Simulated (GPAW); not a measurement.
```xyz
24
Lattice="6.343 0.000 0.000 0.000 -6.643 0.000 -3.172 3.322 -5.644" Properties=species:S:1:pos:R:3 pbc="T T T" subject="S K-edge XANES of S on a O site in AlWO4" method="X-ray absorption from dipole matrix elements to empty bands, plane-wave PAW LDA (and 2 further levels or steps)" program="GPAW 26.7.0" settings_of_one_run="absorber element S, edge K, core hole XCH, cutoff 450 eV, 2×2×2 k-mesh, smearing width 0.04 eV, charge keyword -1 e, hole distance 6.343 Å, k mesh spectrum 3×3×3, empty bands 133, core width tabulated 0.59 eV" cost="7 runs, 22 min in all on 4 MPI ranks of Intel Xeon Platinum 8559C (Emerald Rapids), shared host (the runs of this entry)" notes="The holes are only 6.3 Å apart, so the shape is probably not converged with cell size; no larger cell was run here. The mesh is coarse (0.38 Å⁻¹ between points), so small maxima may be mesh ripples." absorber_and_edge="S K, atom 9 of the ground-state input (counted from 1)" surroundings="1 Al at 2.17 Å and 2 W at 2.24 Å (distorted trigonal planar; the defect atom itself)" highest_intensity_below_16_ev="14.3 eV above the zero, height 2.02" photon_energy_of_the_zero_with_the_added_terms="2456.1 eV (raw 2473.0 eV; LDA puts this hole about 9 eV below PBE, itself good to a few eV)"
W     3.175   -3.296   -4.168
W     0.003    0.026   -1.468
W     0.002    0.052   -4.030
W     3.174   -3.269   -1.606
Al    0.007    2.978   -5.640
Al    3.174    0.043   -2.826
Al   -3.168    0.081   -5.640
Al    0.002   -3.279   -2.811
S    -0.011   -1.500   -5.640
O     3.170   -4.757   -2.831
O     3.172    2.014   -5.640
O    -0.002   -1.435   -2.805
O     0.002    1.246   -5.640
O     3.174   -1.792   -2.935
O    -3.167   -1.948   -5.640
O     0.001    1.529   -2.701
O     1.280   -3.417   -4.206
O     4.452   -0.096   -1.430
O    -1.902    0.105   -4.212
O     1.270   -3.216   -1.424
O    -1.277   -3.421   -4.206
O     1.894   -0.099   -1.431
O     1.903    0.100   -4.215
O     5.075   -3.222   -1.421
```

[Logs are printed without paths, hosts, clocks, repeated set-up lines and the standing remarks that a program may print on its own settings, such as how far it seeks lower states.]

[Hosts, paths, dates, database ids (printed as entryN), source tags and the programs' standing remarks are cut or masked in the printed files.]

[Lists of maxima count a maximum above −3 eV only where it reaches 4 % of the highest in the window and stands out from its surroundings by 2 % of it (1.5 % where it reaches 55 %); shoulders and weaker maxima are passed over, and of the rest the first, up to two pre-edge ones and the few strongest are named.]
